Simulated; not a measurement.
# Band gap of SnSe2 (layers cut from the bulk crystal) from density functionals to GW

What gap does each level of theory give for SnSe2 (layers cut from the bulk crystal), and in what time?

Method: density functionals, hybrids and G0W0, plane waves, PAW.

### 1. The structure

The cell holds 9 atoms: 6 Se and 3 Sn. Cell: a = 3.840 Å, b = 3.840 Å, c = 53.500 Å, α = 90.0°, β = 90.0°, γ = 120.0°. It derives from SnSe2. Regions: layer 1, 3 atoms (2 Se and 1 Sn); layer 2, 3 atoms (2 Se and 1 Sn); layer 3, 3 atoms (2 Se and 1 Sn). Vacuum lies along c.

The structure was relaxed with PBE-D3(BJ). At the settings of the band run the largest force is still 0.10 eV/Å. The runs that relaxed it are not among those shown. The Coulomb interaction is cut off across the vacuum.

The logs state that the PAW files were generated under PBE.

### 2. PBE on the 6×6×1 mesh

Levels along a band path and on the mesh show where this functional puts the band edges.

This step: DFT, PBE, plane waves, PAW; PAW set soft_1.

input.yaml reads:

```yaml
crystal:
  lattice:
    - [3.8397906219, 0.0, 0.0]
    - [-1.9198953109, 3.3253562237, 0.0]
    - [0.0, 0.0, 53.5]
  atoms:
    - { symbol: Se, position: [0.3333333333, 0.6666666667, 0.3582045063] }
    - { symbol: Sn, position: [0.0, 0.0, 0.3879861572] }
    - { symbol: Se, position: [0.6666666667, 0.3333333333, 0.4177714918] }
    - { symbol: Se, position: [0.3333333333, 0.6666666667, 0.4702486974] }
    - { symbol: Sn, position: [0.0, 0.0, 0.5] }
    - { symbol: Se, position: [0.6666666667, 0.3333333333, 0.5297513026] }
    - { symbol: Se, position: [0.3333333333, 0.6666666667, 0.5822285082] }
    - { symbol: Sn, position: [0.0, 0.0, 0.6120138428] }
    - { symbol: Se, position: [0.6666666667, 0.3333333333, 0.6417954937] }
  periodic: [true, true, false]
kpoints:
  mp_grid: { grid: [6, 6, 1] }
  band_path:
    path:
      - [0, 0, 0]
      - [0.5, 0, 0]
      - [0.3333333333333, 0.3333333333333, 0]
      - [0, 0, 0]
    npoints: 10
hamiltonian:
  xc: pbe
  pseudopotentials: { kind: paw, paw: { folder: soft_1 } }
scf:
  occupations: { method: fermi_dirac, width: 0.02 }
  n_extra_bands: 7
output:
  eigenvalues: true
  forces: true
  stress: true
  write_density: true
  write_potential: true
  elf: true
  volumetric_format: npy
```

Command:

```
> dft run input.yaml --threads 2 --pin off --max-ram 92160MiB --backend cuda --events-out ev --progress --plain --runs-dir out --devices 1 --max-vram 13GiB
```

Numbers of over 12 decimals in the logs are rounded to 6 here.

The program printed:

```text
scf.n_extra_bands = 7 over 69 filled bands (N_el = 138.0): the run solves 76 bands
GPUs: using 1 of 1 available (devices: 1).
Engine: dft, x86_64-unknown-linux-gnu
Pseudopotentials: kind: paw
Pseudopotential: Se, paw, valence charge 16, recommended cutoff 420 eV (normal), soft_1/Se.paw
Pseudopotential: Sn, paw, valence charge 14, recommended cutoff 420 eV (normal), soft_1/Sn.paw
Functional definition: PBE
  parameter kappa = 0.804
  parameter beta = 0.066725
  exchange = pbe_x(kappa = kappa, mu = beta*pi^2/3)
  correlation = pbe_c(beta = beta)
device memory: the entry about to start is reckoned to put 4.9 GiB on a device that reports 60.4 GiB free (of which the cap on the GPU budget leaves the run 13.0 GiB)
GPU FFT provider: cuFFT
GPU libraries: cuBLAS 13.8.2, cuFFT 12.4.0, cuSOLVER 12.3.4
Crystal: 9 atoms, lattice volume = 683.124 Å³
Basis set: ecut = 420 eV, 13319 PW (Γ), exchange–correlation on 54×54×720 points (8 copies of the dense FFT grid, shifted against one another)
Bands: 76, of which v1, the nominal top of the filled ones, is band 69 counted from 1 (68 counted from 0)
Symmetry: 12 space group operations
Space group: P-3m1 (ITA 164), of the structure as read, at distance tolerance 8.8e-5 Å
k-points: 7 of 36
Non-local potential: Se, projectors of the file, l = 0: 2, l = 1: 2, l = 2: 3, l = 3: 1
Non-local potential: Sn, projectors of the file, l = 0: 2, l = 1: 2, l = 2: 2, l = 3: 1
PAW form: soft (Blöchl's): semilocal exchange-correlation on the pseudo side does not see the compensation charge
PAW one-centre angular grid: Se, 590 points (default); XC on 64 Gauss nodes
PAW one-centre angular grid: Sn, 590 points (default); XC on 64 Gauss nodes
Initial density: superposition of atomic densities (neutral atoms: chi_scale 0, normalization atom)
Initial wavefunctions: pseudopotential atomic-orbital guess
GPU buffer pool allocated for 262440 grid points (all kernels)
GPU transforms: local potential and band sums: pruned to the plane-wave sphere, on 25×25×360
Functional: x = pbe(κ = 0.804, μ = 0.219515), c = pbe(β = 0.066725)
iter 1 solved again at ethr=2.16e-3 eV; its pass at ethr=3.10e-3 eV (dr2=2.99e0 eV) is discarded
SCF iter   1: F=—  HF=-50891.090229 eV  |F-HF|=—  |Δ(HF+E_count)|=         —  Δρ=1.72e-2  dr2=3.01e0  ethr=2.16e-3  ⟨swp⟩=1.9  Hψ=3357  notcnv=0
preconditioner: auto → Resta (q_TF=auto, 2.090 Å⁻¹)  ε∞=1.8  [insulator: Δε(μ)=0.980 eV  Ē_g=14.226 eV  σ=0.020 eV  W_gap=1.00  n_scr=124 (ndim 8)  ℏωp=12.5 eV  f_vac=0.653  D(μ)=0.00/eV (n_scr^D=0)  ε∞_Penn≈1.8  vacuum switching on, ρ_ref=1.5e-2 e/Å³]
SCF iter   2: F=—  HF=-50890.335502 eV  |F-HF|=—  |Δ(HF+E_count)|=   7.55e-1  Δρ=7.58e-3  dr2=3.74e-1  ethr=2.16e-3  ⟨swp⟩=4.1  Hψ=944  notcnv=0
SCF iter   3: F=—  HF=-50890.300895 eV  |F-HF|=—  |Δ(HF+E_count)|=   3.46e-2  Δρ=3.87e-3  dr2=9.72e-2  ethr=2.71e-4  ⟨swp⟩=3.4  Hψ=929  notcnv=0  defer=10
SCF iter   4: F=—  HF=-50890.333831 eV  |F-HF|=—  |Δ(HF+E_count)|=   3.29e-2  Δρ=1.95e-3  dr2=3.74e-1  ethr=7.04e-5  ⟨swp⟩=4.9  Hψ=874  notcnv=0  defer=10  recentre
SCF iter   5: F=—  HF=-50890.302307 eV  |F-HF|=—  |Δ(HF+E_count)|=   3.15e-2  Δρ=8.20e-4  dr2=1.93e-2  ethr=7.04e-5  ⟨swp⟩=4.0  Hψ=846  notcnv=0  defer=10
SCF iter   6: F=—  HF=-50890.301433 eV  |F-HF|=—  |Δ(HF+E_count)|=   8.74e-4  Δρ=1.72e-4  dr2=1.75e-4  ethr=1.40e-5  ⟨swp⟩=3.0  Hψ=854  notcnv=0  defer=10
SCF iter   7: F=—  HF=-50890.301462 eV  |F-HF|=—  |Δ(HF+E_count)|=   2.96e-5  Δρ=6.67e-5  dr2=4.97e-5  ethr=1.27e-7  ⟨swp⟩=3.6  Hψ=1217  notcnv=0  defer=10
SCF iter   8: F=—  HF=-50890.301920 eV  |F-HF|=—  |Δ(HF+E_count)|=   4.57e-4  Δρ=3.02e-5  dr2=9.93e-6  ethr=3.60e-8  ⟨swp⟩=2.4  Hψ=720  notcnv=0  defer=10
SCF iter   9: F=—  HF=-50890.301923 eV  |F-HF|=—  |Δ(HF+E_count)|=   3.13e-6  Δρ=5.74e-6  dr2=4.45e-7  ethr=7.20e-9  ⟨swp⟩=3.0  Hψ=831  notcnv=0  defer=10
SCF iter  10: F=-50890.301923 eV  HF=-50890.301923 eV  |F-HF|=4.71e-8  |Δ(HF+E_count)|=   2.77e-7  Δρ=2.22e-6  dr2=3.16e-8  ethr=7.25e-11  ⟨swp⟩=24.0  Hψ=5988  notcnv=0
SCF 1 converged in 10 iterations: F = -50890.301923 eV  dr2 = 3.16e-8
[...]
device memory: the entry about to start is reckoned to put 3.5 GiB on a device that reports 63.5 GiB free (of which the cap on the GPU budget leaves the run 13.0 GiB)
NSCF: frozen V_eff on 31 k-points
SCF converged after 10 iterations
Free energy (F): -50890.301923 eV
Harris-Foulkes:  -50890.301923 eV  (|F-HF|=4.71e-8)
Internal energy: -50890.301923 eV  (E = F + TS)
E sigma→0 (E₀):  -50890.301923 eV
Fermi energy:    -5.579627 eV
--- Per-component energies (eV) ---
  E_band       = -4503.014774
  E_kinetic    = 1168.773068
  E_local      = -1032097.032199  (includes V_loc(G=0)·N_el)
  E_nonlocal   = -1690.787871
  E_hartree    = 515502.885504
  E_xc         = -886.073496
  E_vxc        = -780.641897  (∫ρ·V_xc dr)
  E_paw        = -25895.114984  (= ΣΔE_a)
  E_vpaw       = -2109.067035  (= ΣTr[D̂ρ^β])
  E_aug_tail   = -0.001395  (compensation charges beyond the density's cutoff)
  E_ewald      = 493007.049449
  E_smearing   = -0.000000  (= −TS)
  E_closure    = -0.000000  (closes the sum)
  Σ components = -50890.301923   (vs F -50890.301923, Δ=0.00e0)
--- Forces (eV/Å), atoms counted from 1 ---
  atom   1  Se     0.00000000    -0.00000000    -0.09718964
  atom   2  Sn     0.00000000     0.00000000    -0.06794163
  atom   3  Se    -0.00000000     0.00000000    -0.02535661
  atom   4  Se     0.00000000    -0.00000000     0.00693758
  atom   5  Sn     0.00000000     0.00000000     0.00000000
  atom   6  Se    -0.00000000     0.00000000    -0.00693758
  atom   7  Se     0.00000000    -0.00000000     0.02535661
  atom   8  Sn    -0.00000000     0.00000000     0.06794163
  atom   9  Se    -0.00000000     0.00000000     0.09718964
  max |Σ_I F_I| component: 2.78e-17 eV/Å
--- 2D stress c σ (N/m, compression-positive) ---
        3.820270      -0.000000       0.000000
       -0.000000       3.820270       0.000000
        0.000000       0.000000       0.000000
  P = ½ c Tr σ = 3.8203 N/m
--- Band table (eV; the first three rows and the last of 7) ---
  k-point 0: bands = [... 65 lower, -6.1039, -6.1039, -6.0432, -6.0432, -4.8029, -4.1728, -3.6004, -2.9411, ... 3 higher]
  k-point 1: bands = [... 65 lower, -6.2122, -6.0410, -6.0063, -5.9293, -4.0181, -3.7987, -3.5934, -2.2540, ... 3 higher]
  k-point 2: bands = [... 65 lower, -6.4776, -6.3349, -6.2474, -6.0742, -4.9690, -4.6287, -4.4049, -1.9807, ... 3 higher]
  k-point 6: bands = [... 65 lower, -6.8671, -6.8671, -6.3423, -6.3423, -4.7629, -4.2442, -3.7311, -1.3033, ... 3 higher]
```

It took 12 s on 1 × NVIDIA H100 80GB HBM3 (shared by 6 runs) with 2 threads of AMD EPYC 7R13 (Zen 3), shared host; peak memory 1.3 GiB.

Reading the cycles: dr2 is the Hartree energy of the density residual (eV), the measure of convergence; HF is the Harris–Foulkes estimate of the energy, which meets the free energy F at convergence.

This step gave:

```
filled bands                    : 69
gap                             : 0.6444 eV
valence top at                  : k = (0.100, 0.100, 0.000)
conduction bottom at            : M
least direct gap                : 0.9275 eV
cell height                     : 53.5 Å
thickness between outer atoms   : 15.17 Å
ionisation potential (top face) : 5.888 eV
electron affinity (top face)    : 5.243 eV
```

Over mesh and path the gap is 0.644 eV, from k = (0.100, 0.100, 0.000) to k = (0.500, 0.000, 0.000). The least direct gap found is 0.927 eV, at k = (0.450, 0.000, 0.000).

### 3. PBE+SOC on the 6×6×1 mesh

This run has two-component orbitals with spin-orbit coupling.

This step: DFT, PBE with spin-orbit coupling, plane waves, PAW; PAW set soft_1.

input.yaml, as its differences from that of step 2:

```diff
@@ -20,13 +20,17 @@
     path:
-      - [0, 0, 0]
-      - [0.5, 0, 0]
-      - [0.3333333333333, 0.3333333333333, 0]
-      - [0, 0, 0]
-    npoints: 10
+      - [0.0, 0.0, 0.0]
+      - [0.5, 0.0, 0.0]
+      - [0.3333333333, 0.3333333333, 0.0]
+      - [0.1, 0.1, 0.0]
+      - [0.45, 0.0, 0.0]
+    npoints: 1
 hamiltonian:
   xc: pbe
-  pseudopotentials: { kind: paw, paw: { folder: soft_1 } }
+  pseudopotentials: { kind: paw_fr, paw: { folder: soft_1 } }
 scf:
   occupations: { method: fermi_dirac, width: 0.02 }
-  n_extra_bands: 7
+  n_extra_bands: 14
+magnetization:
+  noncollinear: true
+  spin_orbit: true
 output:
```

The program printed:

```text
[...]
GPUs: using 1 of 1 available (devices: 1).
[...]
non-collinear run that drives no moment, with spin-orbit: no starting moment large enough to seed its density (crystal.atoms[].spin), no starting occupations that ask for one, no magnetisation constraint and no magnetic field, so the semilocal B_xc is pinned to zero
[...]
GPU FFT provider: cuFFT
GPU libraries: cuBLAS 13.8.2, cuFFT 12.4.0, cuSOLVER 12.3.4
Crystal: 9 atoms, lattice volume = 683.124 Å³
Basis set: ecut = 420 eV, 13319 PW (Γ), exchange–correlation on 54×54×720 points (8 copies of the dense FFT grid, shifted against one another)
Bands: 152, of which v1, the nominal top of the filled ones, is band 138 counted from 1 (137 counted from 0)
Symmetry: 12 space group operations + 12 with time reversal
[...]
k-points: 7 of 36
[...]
atom   5  Sn     0.00000000    -0.00000000     0.00000000
  atom   6  Se    -0.00000000     0.00000000    -0.00293420
  atom   7  Se     0.00000000    -0.00000000     0.02121284
  atom   8  Sn    -0.00000000    -0.00000000     0.06749557
  atom   9  Se    -0.00000000     0.00000000     0.10207887
  max |Σ_I F_I| component: 1.39e-17 eV/Å
--- 2D stress c σ (N/m, compression-positive) ---
        3.901462      -0.000000       0.000000
        0.000000       3.901462       0.000000
        0.000000       0.000000       0.000000
  P = ½ c Tr σ = 3.9015 N/m
--- Band table (eV; the first three rows and the last of 7) ---
  k-point 0: bands = [... 134 lower, -5.9660, -5.9660, -5.9055, -5.9055, -4.7841, -4.7841, -4.1555, -4.1555, ... 10 higher]
  k-point 1: bands = [... 134 lower, -6.0109, -6.0109, -5.8519, -5.8519, -4.0144, -4.0144, -3.7929, -3.7929, ... 10 higher]
  k-point 2: bands = [... 134 lower, -6.2021, -6.2021, -6.0408, -6.0408, -4.9559, -4.9559, -4.6173, -4.6173, ... 10 higher]
  k-point 6: bands = [... 134 lower, -6.3846, -6.3846, -6.2972, -6.2972, -4.7560, -4.7560, -4.2380, -4.2380, ... 10 higher]
[key lines of the parts left out:]
SCF converged after 11 iterations
Magnetization: |M| = 0.0000 μB,  M = (+0.0000, +0.0000, +0.0000) μB
Free energy (F): -50897.720953 eV
Fermi energy:    -5.532337 eV
```

It took 15 s on 1 × NVIDIA H100 80GB HBM3 (shared by 6 runs) with 2 threads; peak memory 1.9 GiB; 19 s of CPU time.

This step gave:

```
gap                             : 0.6265 eV
valence top at                  : k = (0.000, 0.167, 0.000)
conduction bottom at            : M
least direct gap                : 0.9360 eV
cell height                     : 53.5 Å
thickness between outer atoms   : 15.17 Å
ionisation potential (top face) : 5.852 eV
electron affinity (top face)    : 5.225 eV
```

Over mesh and listed points the gap is 0.627 eV, from k = (0.000, 0.167, 0.000) to k = (0.500, 0.000, 0.000). The least direct gap found is 0.936 eV, at k = (0.450, 0.000, 0.000). PBE+SOC against PBE: 0.627 − 0.644 = −0.017 eV. Mesh, set of files and cutoff are the same, but the valence top lies at another k point, so this need not be the shift of one pair of states. The spin-orbit run sees mesh and listed points alone, so its gap is an upper bound: the coupling can move an edge off these points, and the change over the zone, its sign included where it is small, is not known.

### 4. HSE06 on the 6×6×1 mesh

HSE06 mixes in a quarter of exact exchange at short range.

This step: DFT, HSE06, plane waves, PAW; PAW set soft_1.

input.yaml, as its differences from that of step 3:

```diff
@@ -27,17 +27,8 @@
 hamiltonian:
-  xc: pbe
-  pseudopotentials: { kind: paw_fr, paw: { folder: soft_1 } }
+  xc: hse06
+  pseudopotentials: { kind: paw, paw: { folder: soft_1 } }
 scf:
-  occupations: { method: fermi_dirac, width: 0.02 }
-  n_extra_bands: 14
-magnetization:
-  noncollinear: true
-  spin_orbit: true
+  occupations: { method: fixed }
+  n_extra_bands: 7
 output:
   eigenvalues: true
-  forces: true
-  stress: true
-  write_density: true
-  write_potential: true
-  elf: true
-  volumetric_format: npy
```

The program printed:

```text
[...]
GPUs: using 1 of 1 available (devices: 1).
[...]
davidson cushion auto → on  (no smearing: the cushion is to keep the highest requested band from converging to the state above it; pin scf.eigensolver.cushion to override)
[...]
GPU FFT provider: cuFFT
GPU libraries: cuBLAS 13.8.2, cuFFT 12.4.0, cuSOLVER 12.3.4
Crystal: 9 atoms, lattice volume = 683.124 Å³
Basis set: ecut = 420 eV, 13319 PW (Γ)
[...]
k-point 0: bands = [... 65 lower, -6.6514, -6.6514, -6.5827, -6.5827, -4.6211, -3.9954, -3.3772, -2.6768, ... 3 higher]
  k-point 1: bands = [... 65 lower, -6.7656, -6.5838, -6.5638, -6.4600, -3.8279, -3.5875, -3.3609, -1.9558, ... 3 higher]
  k-point 2: bands = [... 65 lower, -7.0565, -6.9143, -6.8105, -6.6200, -4.8624, -4.5005, -4.2561, -1.6634, ... 3 higher]
  k-point 6: bands = [... 65 lower, -7.5016, -7.5016, -6.9291, -6.9291, -4.6296, -4.0574, -3.4821, -0.9588, ... 3 higher]
  the weakly bound empty levels are not read free of the cell's end (exact_exchange)
[key lines of the parts left out:]
Free energy (F): -50911.636851 eV
Fermi energy:    -6.459985 eV
```

It took 2 min on 1 × NVIDIA H100 80GB HBM3 (shared by 6 runs) with 2 threads; peak memory 2.5 GiB.

This step gave:

```
gap                             : 1.272 eV
valence top at                  : k = (0.100, 0.100, 0.000)
conduction bottom at            : M
least direct gap                : 1.562 eV
ionisation potential (top face) : 6.434 eV
electron affinity (top face)    : 5.162 eV
exact-exchange fraction         : 0.25
```

Over mesh and listed points the gap is 1.272 eV, from k = (0.100, 0.100, 0.000) to k = (0.500, 0.000, 0.000). The least direct gap found is 1.562 eV, at k = (0.450, 0.000, 0.000). On the 6×6×1 mesh alone the same run gives 1.298 eV, so that mesh misses an edge of HSE06: 1.298 − 1.272 = +0.026 eV. HSE06 against PBE: 1.272 − 0.644 = +0.628 eV, with the same mesh, files and cutoff, and both edges at the same k points.

### 5. G0W0@PBE, 6×6×1 mesh, 812 empty bands, screening to 65 eV, PAW set soft_1 files

G0W0 replaces the xc potential by a self-energy built once from the orbitals of the start. Levels are corrected in the window of bands that the input names, at points of the mesh.

This step: G0W0 on PBE, plane waves, PAW; PAW set soft_1.

input.yaml, as its differences from that of step 4:

```diff
@@ -18,12 +18,4 @@
   mp_grid: { grid: [6, 6, 1] }
-  band_path:
-    path:
-      - [0.0, 0.0, 0.0]
-      - [0.5, 0.0, 0.0]
-      - [0.3333333333, 0.3333333333, 0.0]
-      - [0.1, 0.1, 0.0]
-      - [0.45, 0.0, 0.0]
-    npoints: 1
 hamiltonian:
-  xc: hse06
+  xc: pbe
   pseudopotentials: { kind: paw, paw: { folder: soft_1 } }
@@ -31,4 +23,8 @@
   occupations: { method: fixed }
-  n_extra_bands: 7
-output:
-  eigenvalues: true
+  convergence: { dr2_threshold: 1.0e-10 }
+gw:
+  n_empty_bands: 812
+  ecut_chi: 65.0
+  qp_bands: [v3, c3]
+  qp_kpoints: band_edges
+  screening: { model: contour_deformation }
```

The program printed:

```text
GPUs: using 1 of 1 available (devices: 1).
[...]
GPU FFT provider: cuFFT
GPU libraries: cuBLAS 13.8.2, cuFFT 12.4.0, cuSOLVER 12.3.4
Crystal: 9 atoms, lattice volume = 683.124 Å³
Basis set: ecut = 420 eV, 13319 PW (Γ)
Bands: 83, of which v1, the nominal top of the filled ones, is band 69 counted from 1 (68 counted from 0)
Symmetry: 12 space group operations
[...]
k-points: 7 of 36
[...]
1    68     -6.0063   -17.2616     1.7874   -15.2235  0.7198    -6.2593    -6.2570  root
[...]
6    69     -6.3422   -17.1606     1.9143   -14.9647  0.7091    -6.6278    -6.6238  root
     6    70     -4.7628   -10.7927    -2.8551   -13.9923  0.7406    -4.4150    -4.4184  root
     6    71     -4.2441   -11.1236    -3.0983   -14.6473  0.7246    -3.8111    -3.8187  root
     6    72     -3.7310   -11.6706    -3.4083   -15.5452  0.7080    -3.2525    -3.2647  root
[key lines of the parts left out:]
SCF converged after 13 iterations
Free energy (F): -50890.301948 eV
Fermi energy:    -5.929191 eV
```

Wall time 1.9 min (1 × NVIDIA H100 80GB HBM3 (shared by 6 runs) with 2 threads); peak memory 3.6 GiB.

Numbers from this step:

| Quantity | Value |
| --- | --- |
| bands summed | 881 |
| plane waves in the screening matrix | 881 |
| G0W0 gap over the corrected points | 1.227 eV |
| k of the valence top | 0, 0.1667, 0 |
| k of the conduction bottom | 0, -0.5, 0 |
| starting gap on the mesh | 0.6861 eV |
| Z at the valence top | 0.7187 |
| Z at the conduction bottom | 0.7429 |
| least direct G0W0 gap over the corrected points | 1.499 eV |

Over all 7 irreducible mesh points the G0W0 gap is 1.227 eV, from k = (0.000, 0.167, 0.000) to k = (0.000, -0.500, 0.000). The PBE gap of this run on the mesh is 0.686 eV. The two states that bound the G0W0 gap lie that far apart at the start, so the correction of the gap is 1.227 − 0.686 = +0.541 eV.

[end of part 1 of 2]

[Paths, hosts, dates, memory and timing lines, banners, echoed tables and standing remarks are left out of the program output.]

[Logs are printed without paths, hosts, clocks, repeated set-up lines and the standing remarks that a program may print on its own settings, such as how far it seeks lower states.]

[Runs of the session that timed out or met a known fault of the program may be left out.]

[Cells called generated may have been cut or substituted from an entry of the Crystallography Open Database or the Materials Project.]

[Hosts, paths, dates, database ids (printed as entryN), source tags and the programs' standing remarks are cut or masked in the printed files.]
